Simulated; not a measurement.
## Relaxing LiH10C6IN2O2 (C2/c) (176 atoms)

Wanted: the relaxed structure of LiH10C6IN2O2 (C2/c) (176 atoms) and its electronic structure.

Method: Kohn-Sham DFT, PBE+D4, PAW (set soft_2, large core), plane waves.

**1. Starting point**

The cell holds 176 atoms: 8 Li, 80 H, 48 C, 8 I, 16 N and 16 O. Cell: a = 14.097 Å, b = 14.036 Å, c = 10.923 Å, α = 90.0°, β = 100.0°, γ = 90.0°. It derives from LiH10C6IN2O2 (C2/c), repeated 1×1×1. LiH10C6IN2O2, space group C2/c, structure from the Crystallography Open Database, 1 x 1 x 1 conventional cells; every coordinate displaced by a Gaussian of 0.03 Å.

Before any run, some limits are plain. Sampling is at Γ alone, for a cell whose shortest periodic width is 11 Å. No spin–orbit coupling is included, so levels derived from the heavy atoms are approximate.

**2. Single point at the start**

The forces at the start show how far the geometry lies from a minimum of this functional.

input.yaml reads:

```yaml
crystal:
  lattice:
    - [14.097, 0.0, 0.0]
    - [0.0, 14.036, 0.0]
    - [-1.89113, 0.0, 10.75805]
  atoms:
    - { symbol: Li, position: [0.21996, 0.289, 0.74462] }
    - { symbol: Li, position: [0.77883, 0.2917, 0.75824] }
    - { symbol: Li, position: [0.72637, 0.79257, 0.74211] }
    - { symbol: Li, position: [0.27845, 0.78979, 0.75729] }
    - { symbol: Li, position: [0.77633, 0.71194, 0.25863] }
    - { symbol: Li, position: [0.22025, 0.70987, 0.23627] }
    - { symbol: Li, position: [0.27663, 0.21143, 0.25569] }
    - { symbol: Li, position: [0.72229, 0.20474, 0.24333] }
    - { symbol: H, position: [0.83577, 0.49995, 0.98808] }
    - { symbol: H, position: [0.15834, 0.49917, 0.51023] }
    - { symbol: H, position: [0.33869, 0.00164, 0.98943] }
    - { symbol: H, position: [0.66297, 0.9983, 0.51429] }
    - { symbol: H, position: [0.1597, 0.50121, 0.01134] }
    - { symbol: H, position: [0.83814, 0.49786, 0.49104] }
    - { symbol: H, position: [0.66023, 0.99929, 0.00865] }
    - { symbol: H, position: [0.33877, 0.99826, 0.48971] }
    - { symbol: H, position: [0.7324, 0.47676, 0.92451] }
    - { symbol: H, position: [0.26816, 0.47848, 0.57256] }
    - { symbol: H, position: [0.23477, 0.97774, 0.92445] }
    - { symbol: H, position: [0.76791, 0.97567, 0.57587] }
    - { symbol: H, position: [0.26458, 0.52243, 0.07195] }
    - { symbol: H, position: [0.73132, 0.52717, 0.42751] }
    - { symbol: H, position: [0.76841, 0.02352, 0.07229] }
    - { symbol: H, position: [0.23653, 0.01895, 0.42836] }
    - { symbol: H, position: [0.67495, 0.54603, 0.08991] }
    - { symbol: H, position: [0.32242, 0.54605, 0.40458] }
    - { symbol: H, position: [0.17297, 0.04463, 0.09283] }
    - { symbol: H, position: [0.82568, 0.04507, 0.4123] }
    - { symbol: H, position: [0.32628, 0.45228, 0.91662] }
    - { symbol: H, position: [0.67497, 0.45823, 0.5907] }
    - { symbol: H, position: [0.82079, 0.9556, 0.90629] }
    - { symbol: H, position: [0.17587, 0.95559, 0.59472] }
    [... 138 atom lines left out ...]
    - { symbol: O, position: [0.40594, 0.25886, 0.34037] }
    - { symbol: O, position: [0.59898, 0.2577, 0.15898] }
    - { symbol: O, position: [0.09946, 0.24187, 0.66121] }
    - { symbol: O, position: [0.90038, 0.24604, 0.84093] }
    - { symbol: O, position: [0.59748, 0.74566, 0.66173] }
    - { symbol: O, position: [0.39653, 0.74172, 0.8374] }
kpoints:
  mp_grid: { grid: [1, 1, 1] }
hamiltonian:
  xc: pbe
  dispersion: d4
  pseudopotentials: { kind: paw, core: large }
scf:
  occupations: { method: fixed }
output:
  forces: true
  stress: true
  populations: intrinsic
  dos:
    method: { smearing: { sigma: 0.15 } }
    de: 0.1
    projected: { site_lists: { C: [C], H: [H], I: [I], Li: [Li], "N": ["N"] } }
  eigenvalues: true
```

Started as:

```console
$ dft run input.yaml --threads 4 --pin off --max-ram 8192MiB --backend cpu --events-out ev --progress --plain --runs-dir out
```

Numbers of over 12 decimals in the logs are rounded to 6 here.

Log:

```text
Engine: dft, x86_64-unknown-linux-gnu
Pseudopotentials: kind: paw
Pseudopotential: Li, paw, valence charge 3, recommended cutoff 420 eV (normal), Li.paw
Pseudopotential: H, paw, valence charge 1, recommended cutoff 420 eV (normal), H.paw
Pseudopotential: C, paw, valence charge 4, recommended cutoff 420 eV (normal), C.paw
Pseudopotential: I, paw, valence charge 7, recommended cutoff 420 eV (normal), I.paw#standard-large-core
Pseudopotential: N, paw, valence charge 5, recommended cutoff 420 eV (normal), N.paw
Pseudopotential: O, paw, valence charge 6, recommended cutoff 420 eV (normal), O.paw
Functional definition: PBE
  parameter kappa = 0.804
  parameter beta = 0.066725
  exchange = pbe_x(kappa = kappa, mu = beta*pi^2/3)
  correlation = pbe_c(beta = beta)
Crystal: 176 atoms, lattice volume = 2128.647 Å³
Basis set: ecut = 420 eV, 41671 PW (Γ), exchange–correlation on 192×192×150 points (8 copies of the dense FFT grid, shifted against one another)
Bands: 440, of which v1, the nominal top of the filled ones, is band 264 counted from 1 (263 counted from 0)
Symmetry: 1 space group operations
Space group: P1 (ITA 1), of the structure as read, at distance tolerance 1.3e-4 Å
k-points: 1
Non-local potential: Li, projectors of the file, l = 0: 3, l = 1: 2, l = 2: 1
Non-local potential: H, projectors of the file, l = 0: 2, l = 1: 1
Non-local potential: C, projectors of the file, l = 0: 2, l = 1: 2, l = 2: 1
Non-local potential: I, projectors of the file, l = 0: 2, l = 1: 2, l = 2: 2, l = 3: 1
Non-local potential: N, projectors of the file, l = 0: 2, l = 1: 2, l = 2: 1
Non-local potential: O, projectors of the file, l = 0: 2, l = 1: 2, l = 2: 1
PAW form: soft (Blöchl's): semilocal exchange-correlation on the pseudo side does not see the compensation charge
PAW one-centre angular grid: Li, 110 points (default); XC on 64 Gauss nodes
PAW one-centre angular grid: H, 110 points (default); XC on 64 Gauss nodes
PAW one-centre angular grid: C, 110 points (default); XC on 64 Gauss nodes
PAW one-centre angular grid: I, 194 points (default); XC on 64 Gauss nodes
PAW one-centre angular grid: N, 110 points (default); XC on 64 Gauss nodes
PAW one-centre angular grid: O, 110 points (default); XC on 64 Gauss nodes
Initial density: superposition of atomic densities (chi_scale 0.1, normalization cell), built separately for each of the 12 bonded fragments (scf.initial_density.interfragment_charge_transfer: auto; true builds it for the cell as a whole; a typed value also counts as a typed key of the start: scf.initial_density.chi_scale says what that changes, if anything)
Initial wavefunctions: pseudopotential atomic-orbital guess
Functional: x = pbe(κ = 0.804, μ = 0.219515), c = pbe(β = 0.066725)
SCF iter   1: F=—  HF=-71580.084773 eV  |F-HF|=—  |Δ(HF+E_count)|=         —  Δρ=1.30e-1  dr2=2.96e2  ethr=3.10e-3  ⟨swp⟩=4.0  Hψ=1782  notcnv=0  defer=172
preconditioner: auto → Resta (q_TF=auto, 2.163 Å⁻¹)  ε∞=2.3  [insulator: Δε(μ)=2.490 eV  Ē_g=14.345 eV  n_scr=362 (ndim 8)  ℏωp=16.4 eV  f_vac=0.015  ε∞_Penn≈2.3]
SCF iter   2: F=—  HF=-71487.733872 eV  |F-HF|=—  |Δ(HF+E_count)|=    9.24e1  Δρ=5.59e-2  dr2=4.81e1  ethr=3.10e-3  ⟨swp⟩=3.0  Hψ=938  notcnv=0  defer=172
SCF iter   3: F=—  HF=-71474.122010 eV  |F-HF|=—  |Δ(HF+E_count)|=    1.36e1  Δρ=2.33e-2  dr2=1.40e1  ethr=3.10e-3  ⟨swp⟩=2.0  Hψ=752  notcnv=0  defer=172
SCF iter   4: F=—  HF=-71471.514431 eV  |F-HF|=—  |Δ(HF+E_count)|=    2.61e0  Δρ=8.09e-3  dr2=1.13e0  ethr=2.65e-3  ⟨swp⟩=2.0  Hψ=752  notcnv=0  defer=170
SCF iter   5: F=—  HF=-71471.542199 eV  |F-HF|=—  |Δ(HF+E_count)|=   2.78e-2  Δρ=2.61e-3  dr2=1.61e-1  ethr=2.14e-4  ⟨swp⟩=3.0  Hψ=504  notcnv=0  defer=174
SCF iter   6: F=—  HF=-71471.583099 eV  |F-HF|=—  |Δ(HF+E_count)|=   4.09e-2  Δρ=1.35e-3  dr2=4.70e-2  ethr=3.05e-5  ⟨swp⟩=3.0  Hψ=751  notcnv=0  defer=174
SCF iter   7: F=—  HF=-71471.592631 eV  |F-HF|=—  |Δ(HF+E_count)|=   9.53e-3  Δρ=4.37e-4  dr2=4.16e-3  ethr=8.90e-6  ⟨swp⟩=3.0  Hψ=514  notcnv=0  defer=174
SCF iter   8: F=—  HF=-71471.596602 eV  |F-HF|=—  |Δ(HF+E_count)|=   3.97e-3  Δρ=2.13e-4  dr2=1.00e-3  ethr=7.89e-7  ⟨swp⟩=2.0  Hψ=528  notcnv=0  defer=174
SCF iter   9: F=—  HF=-71471.597002 eV  |F-HF|=—  |Δ(HF+E_count)|=   4.00e-4  Δρ=6.37e-5  dr2=7.90e-5  ethr=1.90e-7  ⟨swp⟩=2.0  Hψ=506  notcnv=0  defer=174
SCF iter  10: F=—  HF=-71471.597578 eV  |F-HF|=—  |Δ(HF+E_count)|=   5.76e-4  Δρ=3.06e-5  dr2=1.97e-5  ethr=1.50e-8  ⟨swp⟩=2.0  Hψ=696  notcnv=0  defer=173
SCF iter  11: F=—  HF=-71471.597595 eV  |F-HF|=—  |Δ(HF+E_count)|=   1.71e-5  Δρ=1.66e-5  dr2=6.71e-6  ethr=3.74e-9  ⟨swp⟩=2.0  Hψ=526  notcnv=0  defer=173
SCF iter  12: F=—  HF=-71471.597596 eV  |F-HF|=—  |Δ(HF+E_count)|=   1.52e-6  Δρ=5.79e-6  dr2=7.40e-7  ethr=1.27e-9  ⟨swp⟩=2.0  Hψ=499  notcnv=0  defer=173
SCF iter  13: F=—  HF=-71471.597596 eV  |F-HF|=—  |Δ(HF+E_count)|=   2.84e-7  Δρ=2.55e-6  dr2=1.43e-7  ethr=1.40e-10  ⟨swp⟩=2.0  Hψ=526  notcnv=0  defer=173
SCF iter  14: F=-71471.597597 eV  HF=-71471.597597 eV  |F-HF|=3.48e-9  |Δ(HF+E_count)|=   5.50e-8  Δρ=1.37e-6  dr2=3.77e-8  ethr=1.89e-11  ⟨swp⟩=23.0  Hψ=3680  notcnv=0
SCF 1 converged in 14 iterations: F = -71471.597597 eV  dr2 = 3.77e-8
  greatest PAW one-centre occupation: 1.000 electrons in one spin orbital (limit 2), on the Li atom at site 1 (counted from 0), in its partial waves of l = 0
SCF converged after 14 iterations
Free energy (F): -71471.597597 eV
Harris-Foulkes:  -71471.597597 eV  (|F-HF|=3.48e-9)
Internal energy: -71471.597597 eV  (E = F + TS)
E sigma→0 (E₀):  -71471.597597 eV
Fermi energy:    0.668116 eV
--- Per-component energies (eV) ---
  E_band       = -4604.384065
  E_kinetic    = 11616.900381
  E_local      = -35302.662597  (includes V_loc(G=0)·N_el)
  E_nonlocal   = 3550.233856
  E_hartree    = 12242.120829
  E_xc         = -8727.557829
  E_vxc        = -7511.800218  (∫ρ·V_xc dr)
  E_paw        = -45718.764455  (= ΣΔE_a)
  E_vpaw       = -1441.203514  (= ΣTr[D̂ρ^β])
  E_aug_tail   = -0.095892  (compensation charges beyond the density's cutoff)
  E_ewald      = -9120.859798
  E_disp       = -10.912091  (pairwise vdW)
  E_smearing   = -0.000000  (= −TS)
  E_closure    = -0.000000  (closes the sum)
  Σ components = -71471.597597   (vs F -71471.597597, Δ=0.00e0)
--- Forces (eV/Å), atoms counted from 1 ---
  atom   1  Li     0.36153148    -0.05032843    -0.05820221
  atom   2  Li    -0.31377318    -0.26682961     0.00162204
  atom   3  Li    -0.04696004    -0.19997578     0.10708992
  atom   4  Li    -0.23653858     0.03611394    -0.19920889
  atom   5  Li     0.03284775    -0.13738593    -0.06488087
  atom   6  Li     0.30987139     0.08929063     0.21396453
  atom   7  Li     0.01321240     0.14980076     0.05690207
  atom   8  Li     0.20723163     0.44381182    -0.08297618
  atom   9  H      7.28746925    -2.26932468     0.72744558
  atom  10  H     -3.46247805    -1.21861870    -0.34846991
  atom  11  H     10.19826062    -2.90495253     1.45515912
  atom  12  H     -9.27120588    -3.05678021    -0.79702472
  atom  13  H     -4.88548276     1.33091120    -0.55707296
  atom  14  H     11.72896710     3.43447393     1.06327586
[...]
atom 175  O      4.93496889    10.00877078    -2.84189856
  atom 176  O     -6.98416526    19.93332041     7.35651433
  max |Σ_I F_I| component: 9.74e-6 eV/Å
--- Stress (GPa, compression-positive) ---
       28.202229       0.468721       4.251616
        0.468720      26.768748      -0.618676
        4.251617      -0.618678       9.858998
  P = ⅓ Tr σ = 21.6100 GPa (216.100 kbar)
--- Band table (eV) ---
  k-point 0: bands = ["-43.4287", "-43.3941", "-43.3236", "-43.2851", [... 424 levels ...], "10.9149", "10.9517", "10.9944", "11.0050", "11.0662", "11.0849", "11.1341", "11.1587", "11.1943", "11.2413", "11.2728", "11.3104"]
--- intrinsic populations: 176 sites ---
  site symbol       q [e]
     0     Li      2.2675
     1     Li      2.2687
     2     Li      2.2697
[...]
175      O      6.6792
  spilling = -0.000000 (of n_electrons = 528.000000)
```

Run time: 48 s. Hardware: 4 threads of Intel Xeon Platinum 8375C at 2.90GHz (Ice Lake), shared host; peak memory 3 GiB; 3 min of CPU time.

The column dr2 measures how far the density is from self-consistency, as an energy; F and HF (Harris–Foulkes) agree once it is small.

The program notes that potentials were chosen by core size.

Read from the output:

```
free energy                                      : -71471.5976 eV
free energy per atom                             : -406.0886 eV/atom
SCF cycles                                       : 14
pressure                                         : 21.61 GPa
r.m.s. force component                           : 8.461 eV/Å
longest force                                    : 58.66 eV/Å
Fermi energy                                     : 0.6681 eV
gap (highest filled to lowest empty level) : 3.727 eV
```

The r.m.s. force component of 8.5 eV/Å and the pressure of 22 GPa set the starting point.

Neighbours are counted within 1.34 Å (H-C), 1.21 Å (H-O), 1.85 Å (C-C), 1.62 Å (C-N), 1.73 Å (C-O), 2.52 Å (N-Li), 2.43 Å (O-Li), cutoffs set anew for this text.

Length of the force by element and coordination:

```
element  coordination  atoms  mean length of the force (eV/Å)  spread   least   most
      C           all     48                             8.06    4.22    1.16   21.8
      C             2     16                             7.40    5.61    1.16   21.8
      C             4     32                             8.40    3.26    3.12   16.3
      H           all     80                             11.1    10.2    2.29   58.7
      I           all      8                           0.0645  0.0288  0.0108  0.111
     Li           all      8                            0.316   0.116   0.155  0.497
      N           all     16                             6.84    5.42   0.513   20.5
      O           all     16                             27.7    11.7    8.88   58.6
```

**3. Relaxation**

The atoms are relaxed in the fixed cell, aiming at the force tolerance of the input.

input.yaml, the sections that differ from step 2:

```yaml
output:
  forces: true
relax:
  f_tol: 0.03
  max_steps: 200
# crystal, kpoints, hamiltonian, scf: as in step 2
```

Log:

```text
[...]
Crystal: 176 atoms, lattice volume = 2128.647 Å³
Basis set: ecut = 420 eV, 41671 PW (Γ), exchange–correlation on 192×192×150 points (8 copies of the dense FFT grid, shifted against one another)
Bands: 440, of which v1, the nominal top of the filled ones, is band 264 counted from 1 (263 counted from 0)
Symmetry: 1 space group operations
[...]
k-points: 1
[...]
SCF iter   1: F=—  HF=-71580.087133 eV  |F-HF|=—  |Δ(HF+E_count)|=         —  Δρ=1.30e-1  dr2=2.96e2  ethr=3.10e-3  ⟨swp⟩=4.0  Hψ=1667  notcnv=0  defer=169
[...]
SCF iter   3: F=—  HF=-71474.125864 eV  |F-HF|=—  |Δ(HF+E_count)|=    1.35e1  Δρ=2.35e-2  dr2=1.42e1  ethr=3.10e-3  ⟨swp⟩=3.0  Hψ=604  notcnv=0  defer=75
automatic band count: iteration 3 solves 344 bands in place of 440: the levels show a gap, and the empty bands left out lie too high to hold charge; the band table lists the bands solved (type scf.n_extra_bands for more)
SCF iter   4: F=—  HF=-71471.525872 eV  |F-HF|=—  |Δ(HF+E_count)|=    2.60e0  Δρ=8.24e-3  dr2=1.17e0  ethr=2.69e-3  ⟨swp⟩=2.0  Hψ=598  notcnv=0  defer=74
[...]
SCF iter  11: F=-71471.597593 eV  HF=-71471.597595 eV  |F-HF|=1.47e-6  |Δ(HF+E_count)|=   1.70e-5  Δρ=1.59e-5  dr2=6.19e-6  ethr=3.60e-9  ⟨swp⟩=2.0  Hψ=1093  notcnv=0
SCF 1 converged in 11 iterations: F = -71471.597593 eV  dr2 = 6.19e-6
[...]
relax step   1: F+E_penalty+E_count = -71471.59759307 eV  Δ(F+E_penalty+E_count) = +0.000e0 eV  max|allowed force component| = 5.249e1 eV/Å  Δτ_max = 0.0000 Å  (11 SCF iters, dr2 threshold 2.25e-5 eV, accepted)
[...]
relax step   2: F+E_penalty+E_count = -71536.25423724 eV  Δ(F+E_penalty+E_count) = -6.466e1 eV  max|allowed force component| = 5.043e0 eV/Å  Δτ_max = 0.1950 Å  (8 SCF iters, dr2 threshold 1.00e-4 eV, accepted)
[...]
relax step   3: F+E_penalty+E_count = -71547.15029684 eV  Δ(F+E_penalty+E_count) = -1.090e1 eV  max|allowed force component| = 1.602e0 eV/Å  Δτ_max = 0.1950 Å  (7 SCF iters, dr2 threshold 1.00e-4 eV, accepted)
[...]
relax step   4: F+E_penalty+E_count = -71548.74470771 eV  Δ(F+E_penalty+E_count) = -1.594e0 eV  max|allowed force component| = 4.457e-1 eV/Å  Δτ_max = 0.1915 Å  (7 SCF iters, dr2 threshold 1.00e-4 eV, accepted)
[...]
relax step   5: F+E_penalty+E_count = -71548.90700927 eV  Δ(F+E_penalty+E_count) = -1.623e-1 eV  max|allowed force component| = 6.597e-2 eV/Å  Δτ_max = 0.1136 Å  (7 SCF iters, dr2 threshold 1.54e-5 eV, accepted)
[...]
relax step   6: F+E_penalty+E_count = -71548.91729744 eV  Δ(F+E_penalty+E_count) = -1.029e-2 eV  max|allowed force component| = 3.692e-2 eV/Å  Δτ_max = 0.0415 Å  (9 SCF iters, accepted)
[...]
relax step   7: F+E_penalty+E_count = -71548.91983508 eV  Δ(F+E_penalty+E_count) = -2.538e-3 eV  max|allowed force component| = 9.802e-3 eV/Å  Δτ_max = 0.0149 Å  (9 SCF iters, accepted)
SCF converged after 9 iterations
Free energy (F): -71548.919835 eV
[...]
Internal energy: -71548.919835 eV  (E = F + TS)
E sigma→0 (E₀):  -71548.919835 eV
Fermi energy:    0.343597 eV
[...]
--- Forces (eV/Å), atoms counted from 1 ---
  atom   1  Li     0.00196788    -0.00052514     0.00063878
  atom   2  Li    -0.00230676    -0.00128272    -0.00105489
  atom   3  Li     0.00044770    -0.00039854     0.00041010
  atom   4  Li    -0.00102068    -0.00071604    -0.00065819
  atom   5  Li    -0.00222382     0.00015385    -0.00081389
  atom   6  Li     0.00158869     0.00008187     0.00023318
  atom   7  Li    -0.00144425     0.00144493    -0.00184804
  atom   8  Li     0.00064603     0.00135336     0.00082416
  atom   9  H      0.00066664     0.00175840     0.00145283
  atom  10  H     -0.00075138     0.00077543    -0.00117462
  atom  11  H      0.00150042     0.00103947    -0.00007674
  atom  12  H     -0.00066839     0.00071238    -0.00145436
  atom  13  H     -0.00063613    -0.00083217    -0.00077137
  atom  14  H      0.00036255    -0.00122095     0.00145589
[...]
atom 175  O      0.00103129    -0.00257892    -0.00887175
  atom 176  O     -0.00123480    -0.00123093     0.00607310
  max |Σ_I F_I| component: 3.69e-5 eV/Å
--- Relaxed structure (7 steps of the walk, 7 accepted, 0 SCFs on fresh bases) ---
  F+E_penalty+E_count = -71548.91983508 eV   max|allowed force component| = 9.802e-3 eV/Å
  atoms:
    - { symbol: Li, position: [0.221476, 0.291968, 0.744110] }
    - { symbol: Li, position: [0.778420, 0.292127, 0.756494] }
    - { symbol: Li, position: [0.721959, 0.792586, 0.744459] }
    - { symbol: Li, position: [0.278409, 0.792230, 0.756464] }
[...]
- { symbol: O, position: [0.402147, 0.743269, 0.838857] }
```

It took 2.5 min on 4 threads; peak memory 2.7 GiB.

Relaxation path:

```
step  energy less that of the first step (eV)  largest force component (eV/Å)
   1                                   0.0000                         52.4930
   2                                 -64.6566                          5.0427
   3                                 -75.5527                          1.6019
   4                                 -77.1471                          0.4457
   5                                 -77.3094                          0.0660
   6                                 -77.3197                          0.0369
   7                                 -77.3222                          0.0098
```

The atoms that moved most (Å):

```
atom      dx      dy      dz  length
 H75   0.259  -0.274   0.100   0.390
 H77  -0.275   0.232  -0.040   0.363
 H76  -0.255  -0.226  -0.087   0.352
 H79  -0.194   0.273  -0.070   0.342
 H78   0.201   0.268   0.063   0.341
 H73   0.159  -0.247   0.036   0.296
 H74  -0.219  -0.176  -0.064   0.288
 H84  -0.203   0.162   0.121   0.287
```

The relaxation changed the energy by -439 meV/atom, and atoms moved by 0.14 Å r.m.s., 0.39 Å at most.

[end of part 1 of 2]

[Logs are printed without paths, hosts, clocks, repeated set-up lines and the standing remarks that a program may print on its own settings, such as how far it seeks lower states.]

[Hosts, paths, dates, database ids (printed as entryN), source tags and the programs' standing remarks are cut or masked in the printed files.]
